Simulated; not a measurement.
# The vacancy V_F in NaF (Fm-3m) at charge −1

One charge state (−1) of a vacancy in NaF (Fm-3m), run in a cell of 54 host atoms with 1 F taken out.

Program: an electronic-structure code. Level of theory: plane-wave PAW DFT, PBEsol, HSE06 and PBE0 form with 0.526 exact exchange; relaxation and single points of a defect supercell at fixed charge in a uniform background. Results are calculated unless marked as measured.

### 1. Set-up

The cell holds 53 atoms: 27 Na and 26 F. Its edges and angles: a = 9.816 Å, b = 9.816 Å, c = 9.816 Å, α = 60.0°, β = 60.0°, γ = 60.0°. It derives from NaF (space group Fm-3m). Nearest the centre at fractional (0.500, 0.500, 0.500): Na50 at 2.31 Å, Na46 at 2.31 Å, Na28 at 2.31 Å, Na44 at 2.31 Å, Na34 at 2.31 Å, Na32 at 2.31 Å, F26 at 3.27 Å, F43 at 3.27 Å. The cell carries charge −1.

Coordinates:

```xyz
53
Lattice="0.0000 6.9412 6.9412 6.9412 0.0000 6.9412 6.9412 6.9412 0.0000" Properties=species:S:1:pos:R:3 pbc="T T T"
Na    0.0000    0.0000    0.0000
F     2.3138    2.3138    2.3138
Na    2.3137    2.3137    0.0000
F     4.6275    4.6275    2.3138
Na    4.6275    4.6275    0.0000
F     6.9412    6.9412    2.3138
Na    2.3137    0.0000    2.3137
F     4.6275    2.3138    4.6275
Na    4.6274    2.3137    2.3137
F     6.9412    4.6275    4.6275
Na    6.9412    4.6275    2.3137
F     9.2550    6.9412    4.6275
Na    4.6275    0.0000    4.6275
F     6.9412    2.3138    6.9412
Na    6.9412    2.3137    4.6275
F     9.2550    4.6275    6.9412
Na    9.2550    4.6275    4.6275
F    11.5687    6.9412    6.9412
Na    0.0000    2.3137    2.3137
F     2.3138    4.6275    4.6275
Na    2.3137    4.6274    2.3137
F     4.6275    6.9412    4.6275
Na    4.6275    6.9412    2.3137
F     6.9412    9.2550    4.6275
Na    2.3137    2.3137    4.6274
F     4.6275    4.6275    6.9412
Na    4.6274    4.6274    4.6274
Na    6.9412    6.9412    4.6274
F     9.2550    9.2550    6.9412
Na    4.6275    2.3137    6.9412
F     6.9412    4.6275    9.2550
Na    6.9412    4.6274    6.9412
F     9.2550    6.9412    9.2550
Na    9.2550    6.9412    6.9412
F    11.5687    9.2550    9.2550
Na    0.0000    4.6275    4.6275
F     2.3138    6.9412    6.9412
Na    2.3137    6.9412    4.6275
F     4.6275    9.2550    6.9412
Na    4.6275    9.2550    4.6275
F     6.9412   11.5687    6.9412
Na    2.3137    4.6275    6.9412
F     4.6275    6.9412    9.2550
Na    4.6274    6.9412    6.9412
F     6.9412    9.2550    9.2550
Na    6.9412    9.2550    6.9412
F     9.2550   11.5687    9.2550
Na    4.6275    4.6275    9.2550
F     6.9412    6.9412   11.5687
Na    6.9412    6.9412    9.2550
F     9.2550    9.2550   11.5687
Na    9.2550    9.2550    9.2550
F    11.5687   11.5687   11.5687
```

Known beforehand: the electronic dielectric constant, 1.90, and the static one, 5.29, computed on the host (DFPT, PBEsol).

The cell's shortest repeat is 9.8 Å.

### 2. Geometry, PBEsol

Random displacements of about 0.05 Å break the site symmetry at the start, so that the relaxation can reach a distorted minimum if there is one. Forces are taken at one point at (¼, ¼, ¼). The cell holds 1 electron more than the neutral one, with a uniform background that keeps it neutral on the whole.

qm1.relax/input.yaml reads:

```yaml
crystal:
  lattice:
    - [0.0, 2.31374787, 2.31374787]
    - [2.31374787, 0.0, 2.31374787]
    - [2.31374787, 2.31374787, 0.0]
  atoms:
    - { symbol: Na, position: [0.0, 0.0, 0.0] }
    - { symbol: F, position: [0.5, 0.5, 0.5] }
  supercell: [3, 3, 3]
  defects: [{ vacancy: 27 }]
total_charge: -1
basis:
  ecutwfc: 420
  xc_grid: 2
hamiltonian:
  xc: pbesol
kpoints:
  mp_grid: { grid: [1, 1, 1], shift: [0.25, 0.25, 0.25] }
scf:
  occupations: { method: fixed }
  max_iter: 60
output:
  forces: true
  charged_corrections:
    epsilon: 1.9
    static_epsilon: 5.29
    defect_position: [0.5, 0.5, 0.5]
relax:
  f_tol: 0.02
  max_steps: 60
  random_displacement: { amplitude: 0.05, seed: 2497 }
checkpoint:
  write: "../qm1.relax.run"
  compress: false
  write_wavefunctions: true
  write_every: 100000
```

Started as:

```sh
> dft run input.yaml --threads 32 --pin off --max-ram 84787MiB --backend cuda --events-out ev --progress --plain --runs-dir out --max-vram 78GiB
```

Numbers of over 12 decimals in the logs are rounded to 6 here.

The log of the run:

```text
[... repeated set-up lines and file paths are left out, and long positions are rounded to six places ...]
Engine: dft, aarch64-unknown-linux-gnu
Pseudopotentials: kind: paw
Pseudopotential: Na, paw, valence charge 9, recommended cutoff 420 eV (normal), Na.paw
Pseudopotential: F, paw, valence charge 7, recommended cutoff 420 eV (normal), F.paw
Functional definition: PBEsol
  exchange = pbesol_x
  correlation = pbesol_c
device memory: the entry about to start is reckoned to put 3.2 GiB on a device that reports 176.8 GiB free (of which the cap on the GPU budget leaves the run 78.0 GiB)
GPU FFT provider: cuFFT
GPU libraries: cuBLAS 13.8.1, cuFFT 12.4.0, cuSOLVER 12.3.2
GPU matrix products: emulated (plane waves: as basis.precision tells), large ones in fixed point in workspaces of 1.00 GiB
Crystal: 53 atoms, lattice volume = 668.870 Å³
Basis set: ecut = 420 eV, 13107 PW (Γ), exchange–correlation on 144×144×144 points (8 copies of the dense FFT grid, shifted against one another)
Bands: 266, of which v1, the nominal top of the filled ones, is band 213 counted from 1 (212 counted from 0)
Symmetry: 1 space group operations
k-points: 1
Non-local potential: Na, projectors of the file, l = 0: 3, l = 1: 2, l = 2: 1
Non-local potential: F, projectors of the file, l = 0: 2, l = 1: 2, l = 2: 1
PAW form: soft (Blöchl's): semilocal exchange-correlation on the pseudo side does not see the compensation charge
PAW frozen core: Na, regenerated for the run's functional, and the local potential with it (the file was generated under x = pbe(κ = 0.804, μ = 0.219515), c = pbe(β = 0.066725))
PAW frozen core: F, regenerated for the run's functional, and the local potential with it (the file was generated under x = pbe(κ = 0.804, μ = 0.219515), c = pbe(β = 0.066725))
PAW one-centre angular grid: Na, 110 points (default); XC on 64 Gauss nodes
PAW one-centre angular grid: F, 110 points (default); XC on 64 Gauss nodes
Initial density: superposition of atomic densities (neutral atoms scaled as one to the charged cell's electrons: chi_scale 0, normalization atom), corrected by the library's trained network
Initial wavefunctions: pseudopotential atomic-orbital guess
GPU buffer pool allocated for 373248 grid points (all kernels)
GPU transforms: local potential and band sums: pruned to the plane-wave sphere, on 72×72×72
Functional: x = pbesol(κ = 0.804, μ = 0.123457), c = pbesol(β = 0.046)
SCF iter   1: F=—  HF=-60721.965091 eV  |Δ(HF+E_count)|=         —  Δρ=2.38e-2  dr2=6.59e0  Hψ=769
preconditioner: auto → Resta (q_TF=auto, 2.531 Å⁻¹)  ε∞=2.5  [insulator: Δε(μ)=2.504 eV  Ē_g=22.947 eV  n_scr=168 (ndim 8)  ℏωp=27.7 eV  f_vac=0.121  ε∞_Penn≈2.5]
SCF iter   2: F=—  HF=-60720.262596 eV  |Δ(HF+E_count)|=    1.70e0  Δρ=7.75e-3  dr2=1.04e0  Hψ=343
SCF iter   3: F=—  HF=-60720.022994 eV  |Δ(HF+E_count)|=   2.40e-1  Δρ=3.19e-3  dr2=6.07e-2  Hψ=408
SCF iter   4: F=—  HF=-60720.015281 eV  |Δ(HF+E_count)|=   7.71e-3  Δρ=1.01e-3  dr2=9.23e-3  Hψ=298
SCF iter   5: F=—  HF=-60720.018363 eV  |Δ(HF+E_count)|=   3.08e-3  Δρ=4.68e-4  dr2=5.14e-3  Hψ=347
SCF iter   6: F=—  HF=-60720.017500 eV  |Δ(HF+E_count)|=   8.62e-4  Δρ=1.19e-4  dr2=4.53e-4  Hψ=261
SCF iter   7: F=—  HF=-60720.017476 eV  |Δ(HF+E_count)|=   2.43e-5  Δρ=9.30e-5  dr2=8.54e-5  Hψ=296
SCF iter   8: F=—  HF=-60720.017465 eV  |Δ(HF+E_count)|=   1.06e-5  Δρ=2.66e-5  dr2=2.74e-5  Hψ=325
SCF iter   9: F=-60720.017460 eV  HF=-60720.017460 eV  |Δ(HF+E_count)|=   5.33e-6  Δρ=3.76e-6  dr2=1.09e-7  Hψ=677
SCF 1 converged in 9 iterations: F = -60720.017460 eV  dr2 = 1.09e-7
  greatest PAW one-centre occupation: 0.999 electrons in one spin orbital (limit 2), on the Na atom at site 43 (counted from 0), in its partial waves of l = 0
relax step   1: F+E_penalty+E_count = -60720.01746011 eV  Δ(F+E_penalty+E_count) = +0.000e0 eV  max|allowed force component| = 3.968e-1 eV/Å  Δτ_max = 0.0000 Å  (9 SCF iters, dr2 threshold 1.00e-5 eV, accepted)
[... the SCF cycles and remarks between the steps are left out from here to the last step ...]
relax step   2: F+E_penalty+E_count = -60720.19803863 eV  Δ(F+E_penalty+E_count) = -1.806e-1 eV  max|allowed force component| = 2.623e-1 eV/Å  Δτ_max = 0.0511 Å  (6 SCF iters, dr2 threshold 9.84e-6 eV, accepted)
relax step   3: F+E_penalty+E_count = -60720.31112651 eV  Δ(F+E_penalty+E_count) = -1.131e-1 eV  max|allowed force component| = 1.167e-2 eV/Å  Δτ_max = 0.0672 Å  (6 SCF iters, dr2 threshold 4.30e-6 eV, accepted)
iter 1 solved again at ethr=5.71e-10 eV; its pass at ethr=3.10e-3 eV (dr2=2.43e-6 eV) is discarded
SCF iter   1: F=—  HF=-60720.310909 eV  |Δ(HF+E_count)|=         —  Δρ=2.21e-5  dr2=2.44e-6  Hψ=661
SCF iter   2: F=—  HF=-60720.311127 eV  |Δ(HF+E_count)|=   2.18e-4  Δρ=1.09e-5  dr2=7.46e-7  Hψ=430
SCF iter   3: F=—  HF=-60720.311127 eV  |Δ(HF+E_count)|=   2.48e-7  Δρ=5.76e-6  dr2=2.36e-7  Hψ=296
SCF iter   4: F=-60720.311127 eV  HF=-60720.311127 eV  |Δ(HF+E_count)|=   1.50e-7  Δρ=2.66e-6  dr2=2.85e-8  Hψ=696
SCF 4 converged in 4 iterations: F = -60720.311127 eV  dr2 = 2.85e-8
relax step   4: F+E_penalty+E_count = -60720.31112722 eV  Δ(F+E_penalty+E_count) = -7.048e-7 eV  max|allowed force component| = 1.156e-2 eV/Å  Δτ_max = 0.0000 Å  (4 SCF iters, accepted)
NSCF: frozen V_eff on 1 k-points
the search or the solves at the SCF's close seem to have found levels that the self-consistency loop had missed (the run counts 2). By its estimate they hold under 1e-12 electrons; where the run keeps them, the occupations were computed again with them
SCF converged after 4 iterations
Free energy (F): -60720.311127 eV
Harris-Foulkes:  -60720.311127 eV  (|F-HF|=1.39e-8)
Internal energy: -60720.311127 eV  (E = F + TS)
E sigma→0 (E₀):  -60720.311127 eV
Fermi energy:    6.382771 eV
--- Per-component energies (eV) ---
  E_band       = -6290.739998
  E_kinetic    = 8672.533067
  E_local      = -45774.660076  (includes V_loc(G=0)·N_el)
  E_nonlocal   = 5053.596890
  E_hartree    = 16269.625967
  E_xc         = -3116.671710
  E_vxc        = -4024.020623  (∫ρ·V_xc dr)
  E_paw        = -11876.198837  (= ΣΔE_a)
  E_vpaw       = -2757.514931  (= ΣTr[D̂ρ^β])
  E_aug_tail   = 0.051518  (compensation charges beyond the density's cutoff)
  E_ewald      = -29951.168187
  E_core_change = 2.580240  (= ΣΔE_core)
  E_smearing   = -0.000000  (= −TS)
  E_closure    = 0.000000  (closes the sum)
  E_deformation_potential = -12.852904  (in the stress; not in F)
  Σ components = -60720.311127   (vs F -60720.311127, Δ=0.00e0)
--- Forces (eV/Å), atoms counted from 1 ---
  atom   1  Na    -0.00075827     0.00099553    -0.00015917
  atom   2  F     -0.00008792     0.00039379     0.00636295
  [... 4 atoms left out ...]
  [... 47 more lines of this table ...]
  max |Σ_I F_I| component: 8.47e-5 eV/Å
--- Charged-cell corrections in eV (Makov–Payne, q = -1.000 e, ε = 5.290) ---
  F (periodic)     = -60720.311127  (uncorrected; the corrections below are reported, never added to it)
  E_corr1          = +0.449495  (monopole, q²α_M/2εL)
  F Makov-Payne    = -60719.861632  (F + E_corr1; no measured alignment; for a localised charge, not one spread in a band: unchecked)
  no potential alignment in this run, which stands beside a crystal: run the host's input off dft write-host-input, and read the two finished runs by dft place-levels (neither reads a slab, a wire or a sheet, whose cell leaves a vacuum)
--- Band table (eV) ---
  k-point 0: bands = ["-45.9539", "-45.9104", "-45.9054", "-45.9040", "-45.9036", "-45.9018", "-45.9013", "-45.9001", "-45.8973", [... rest cut ...]
--- Relaxed structure (4 steps of the walk, 4 accepted, 0 SCFs on fresh bases) ---
  F+E_penalty+E_count = -60720.31112722 eV   max|allowed force component| = 1.156e-2 eV/Å
  atoms:
    - { symbol: Na, position: [0.000520, -3.60931938235791e-5, 6.265126159251918e-5] }
    - { symbol: F, position: [0.166986, 0.166448, 0.166515] }
    [... 4 atoms left out ...]
  [... 47 more lines of this table ...]
```

Wall time 2.2 s (1 × NVIDIA GB200 with 32 threads of Arm Neoverse V2, shared host); peak memory 1.2 GiB; 7.2 s of CPU time.

Step by step:

| step | energy less that of the first step (eV) | largest force component (eV/Å) |
| --- | --- | --- |
| 1 | 0.0000 | 0.3968 |
| 2 | -0.1806 | 0.2623 |
| 3 | -0.2937 | 0.0117 |
| 4 | -0.2937 | 0.0116 |

The atoms that moved most (Å, from the sites as typed, ahead of the random displacement, the mean shift of all atoms taken out):

| atom | dx | dy | dz | length |
| --- | --- | --- | --- | --- |
| F16 | 0.038 | -0.037 | -0.002 | 0.053 |
| F10 | -0.002 | -0.035 | -0.039 | 0.052 |
| F45 | 0.001 | 0.036 | 0.036 | 0.051 |
| F33 | 0.036 | 0.002 | 0.036 | 0.051 |
| F12 | 0.037 | 0.000 | -0.035 | 0.051 |
| F26 | -0.037 | -0.036 | -0.001 | 0.051 |
| F22 | -0.036 | 0.000 | -0.036 | 0.051 |
| F31 | 0.001 | -0.036 | 0.036 | 0.051 |

The largest force component ends at 0.0116 eV/Å, within the tolerance of 0.02 eV/Å. The energy fell by 0.29 eV, counted from the randomly displaced start.

The atoms nearest to the centre after the run:

| atom | distance (Å) |
| --- | --- |
| Na32 | 2.330 |
| Na28 | 2.332 |
| Na44 | 2.335 |
| Na34 | 2.336 |
| Na46 | 2.336 |
| Na50 | 2.340 |
| F10 | 3.319 |
| F22 | 3.321 |
| F12 | 3.321 |
| F26 | 3.321 |
| F24 | 3.321 |
| F43 | 3.322 |
| F16 | 3.322 |
| F31 | 3.323 |
| F29 | 3.324 |
| F39 | 3.325 |

### 3. Relaxation, HSE06

A change of functional changes the forces, most of all where a carrier localises, so the structure is relaxed again under HSE06.

The sampling is now the zone centre alone.

qm1.hrelax/input.yaml reads:

```yaml
crystal:
  checkpoint: "../qm1.relax.run"
  host: checkpoint
total_charge: -1
basis:
  ecutwfc: 420
  xc_grid: 2
hamiltonian:
  xc: hse06
kpoints:
  mp_grid: { grid: [1, 1, 1] }
scf:
  occupations: { method: fixed }
  max_iter: 60
output:
  forces: true
  charged_corrections:
    epsilon: 1.9
    static_epsilon: 5.29
    defect_position: [0.5, 0.5, 0.5]
relax:
  f_tol: 0.03
  max_steps: 40
  escape_saddle: false
checkpoint:
  read: "../qm1.relax.run"
  write: "../qm1.hrelax.run"
  compress: false
  write_wavefunctions: true
  write_every: 100000
```

The log of the run:

```text
[...]
Warning: checkpoint.read: hamiltonian.xc differs: saved pbesol, current hse06; the SCF iterates under this deck's functional from the saved state
crystal.checkpoint: the structure is that of <dir>, a `relax` run, at its step 4: its result, under pbesol at a charge of -1 e; 53 atoms read, 0 with a starting moment; this deck's functional is hse06; crystal.structure_sha256 for this input is
exact exchange: scf.exx.singularity resolves to wigner_seitz, which cuts the screened interaction at the faces of the exchange supercell's Wigner-Seitz cell, so that each pair interacts once, at the shortest of its separations (the periodic images that this [...]
[...]
davidson cushion auto → on  (no smearing: the cushion is to keep the highest requested band from converging to the state above it; pin scf.eigensolver.cushion to override)
[...]
GPU FFT provider: cuFFT
GPU libraries: cuBLAS 13.8.1, cuFFT 12.4.0, cuSOLVER 12.3.2
[...]
Crystal: 53 atoms, lattice volume = 668.870 Å³
Basis set: ecut = 420 eV, 13107 PW (Γ), exchange–correlation on 144×144×144 points (8 copies of the dense FFT grid, shifted against one another)
Bands: 266, of which v1, the nominal top of the filled ones, is band 213 counted from 1 (212 counted from 0)
Symmetry: 1 space group operations
[...]
k-points: 1
[...]
GPU buffer pool allocated for 373248 grid points (all kernels)
[...]
SCF iter   8: F=-61211.808264 eV  HF=-61211.808264 eV  |Δ(HF+E_count)|=   2.57e-7  Δρ=1.87e-6  dr2=1.07e-8  Hψ=811
SCF 1 converged in 8 iterations: F = -61211.808264 eV  dr2 = 1.07e-8
[...]
Exchange kernel: α = 0.2500, screened, ω = 0.2079 Å⁻¹, Wigner–Seitz truncation, v(0) = 847.1960 eV·Å³, q-mesh 1×1×1, nearest image of the exchange supercell L = 9.82 Å, pair-density grid 40×40×40, without the augmentation charges, whose exchange is taken in [...]
Frozen-core exchange: fock
[...]
SCF iter   7: F=-61212.049107 eV  HF=-61212.049108 eV  |Δ(HF+E_count)|=   4.55e-5  Δρ=2.36e-5  dr2=8.23e-6  Hψ=620
SCF 2 stopped early in 7 iterations: F = -61212.049107 eV  dr2 = 8.23e-6
  Residual-converged pass: ⟨swp⟩=4.0  Hψ=776  notcnv=0  max |occ|·‖R‖ = 6.4e-6 eV (tolerance 6.7e-6 eV)  dr2=8.22e-6  dr2_onsite=1.63e-7  max |Δocc| = 0.0e0
hybrid outer 1: dexx = +9.864e-2 eV, tail = 1.78e-4 eV
SCF iter   1: F=—  HF=-61212.049052 eV  |Δ(HF+E_count)|=         —  Δρ=5.16e-5  dr2=4.04e-5  Hψ=664
[...]
SCF iter   5: F=-61212.049047 eV  HF=-61212.049047 eV  |Δ(HF+E_count)|=  4.37e-11  Δρ=7.43e-7  dr2=1.02e-8  Hψ=625
SCF 3 converged in 5 iterations: F = -61212.049047 eV  dr2 = 1.02e-8
[...]
hybrid outer 2: dexx = +3.899e-6 eV, tail = 5.32e-8 eV, Δε = 2.62e-3 eV (about 4.91e-5 eV left of the loop's levels), ΔF = 4.87e-3 eV/Å (tail 4.28e-4)
relax step   1: F+E_penalty+E_count = -61212.04904704 eV  Δ(F+E_penalty+E_count) = +0.000e0 eV  max|allowed force component| = 6.118e-2 eV/Å  Δτ_max = 0.0000 Å  (20 SCF iters, accepted)
[...]
relax step   2: F+E_penalty+E_count = -61212.05425284 eV  Δ(F+E_penalty+E_count) = -5.206e-3 eV  max|allowed force component| = 3.225e-2 eV/Å  Δτ_max = 0.0096 Å  (10 SCF iters, accepted)
[...]
relax step   3: F+E_penalty+E_count = -61212.05633723 eV  Δ(F+E_penalty+E_count) = -2.084e-3 eV  max|allowed force component| = 5.032e-3 eV/Å  Δτ_max = 0.0097 Å  (10 SCF iters, accepted)
hybrid SCF converged: 2 outer / 10 inner (+0 warm-up), last move |dexx| = 2.33e-6 eV, tail = 8.80e-8 eV
Stability not checked: this state was not tested for a lower state beside it, because the functional holds exact exchange (a hybrid, or Hartree-Fock), whose exchange loop this test does not read (fock_operator; see scf.lower_state_search)
Free energy (F): -61212.056337 eV
[...]
Internal energy: -61212.056337 eV  (E = F + TS)
E sigma→0 (E₀):  -61212.056337 eV
Fermi energy:    6.281111 eV
[...]
--- Forces (eV/Å), atoms counted from 1 ---
  atom   1  Na    -0.00009489     0.00007568     0.00012355
  atom   2  F      0.00159399     0.00130861     0.00121883
  [... 4 atoms left out ...]
  [... 47 more lines of this table ...]
  max |Σ_I F_I| component: 3.39e-4 eV/Å
--- Charged-cell corrections in eV (Makov–Payne, q = -1.000 e, ε = 5.290) ---
[...]
E_corr1          = +0.449495  (monopole, q²α_M/2εL)
[...]
--- Band table (eV) ---
[...]
guard bands above this table: 25 of the run's 266 bands. The solve was not asked for them (output.publish_guard_bands: true or output.eigenvalues: true publishes all)
--- Relaxed structure (3 steps of the walk, 3 accepted, 0 SCFs on fresh bases) ---
  F+E_penalty+E_count = -61212.05633723 eV   max|allowed force component| = 5.032e-3 eV/Å
  atoms:
    - { symbol: Na, position: [0.000551, -2.846610887934732e-5, 1.8222967027303207e-6] }
    - { symbol: F, position: [0.167044, 0.166461, 0.166462] }
    [... 4 atoms left out ...]
  [... 47 more lines of this table ...]
```

It took 7.1 s on 1 × NVIDIA GB200 with 32 threads; peak memory 1.3 GiB.

Relaxation path:

| step | energy less that of the first step (eV) | largest force component (eV/Å) |
| --- | --- | --- |
| 1 | 0.0000 | 0.0612 |
| 2 | -0.0052 | 0.0322 |
| 3 | -0.0073 | 0.0050 |

The atoms that moved most (Å):

| atom | dx | dy | dz | length |
| --- | --- | --- | --- | --- |
| F43 | -0.012 | -0.001 | 0.011 | 0.016 |
| F24 | 0.002 | 0.010 | -0.009 | 0.014 |
| F29 | 0.010 | 0.009 | 0.000 | 0.014 |
| F39 | -0.009 | 0.009 | -0.001 | 0.013 |
| Na34 | -0.012 | 0.002 | -0.001 | 0.012 |
| Na50 | -0.001 | -0.001 | -0.012 | 0.012 |
| F31 | -0.001 | -0.009 | 0.008 | 0.012 |
| F22 | -0.008 | 0.000 | -0.009 | 0.012 |

The largest force component ends at 0.0050 eV/Å, within the tolerance of 0.03 eV/Å. The energy fell by 0.01 eV.

Neighbours of the ideal centre at the end:

| atom | distance (Å) |
| --- | --- |
| Na32 | 2.320 |
| Na28 | 2.320 |
| Na34 | 2.324 |
| Na44 | 2.324 |
| Na46 | 2.328 |
| Na50 | 2.328 |
| F10 | 3.330 |
| F12 | 3.332 |
| F16 | 3.332 |
| F22 | 3.332 |
| F26 | 3.333 |
| F31 | 3.335 |
| F24 | 3.335 |
| F29 | 3.337 |
| F33 | 3.338 |
| F43 | 3.338 |

[end of part 1 of 2]

[Logs are printed without paths, hosts, clocks, repeated set-up lines and the standing remarks that a program may print on its own settings, such as how far it seeks lower states.]

[Hosts, paths, dates, database ids (printed as entryN), source tags and the programs' standing remarks are cut or masked in the printed files.]

[A defect's name tells the site on which it was built; relaxed atoms can leave that site.]

[For some hosts the program warned that the k-mesh of the response run may be too coarse for force constants and the static dielectric constant; such warnings are not shown here.]
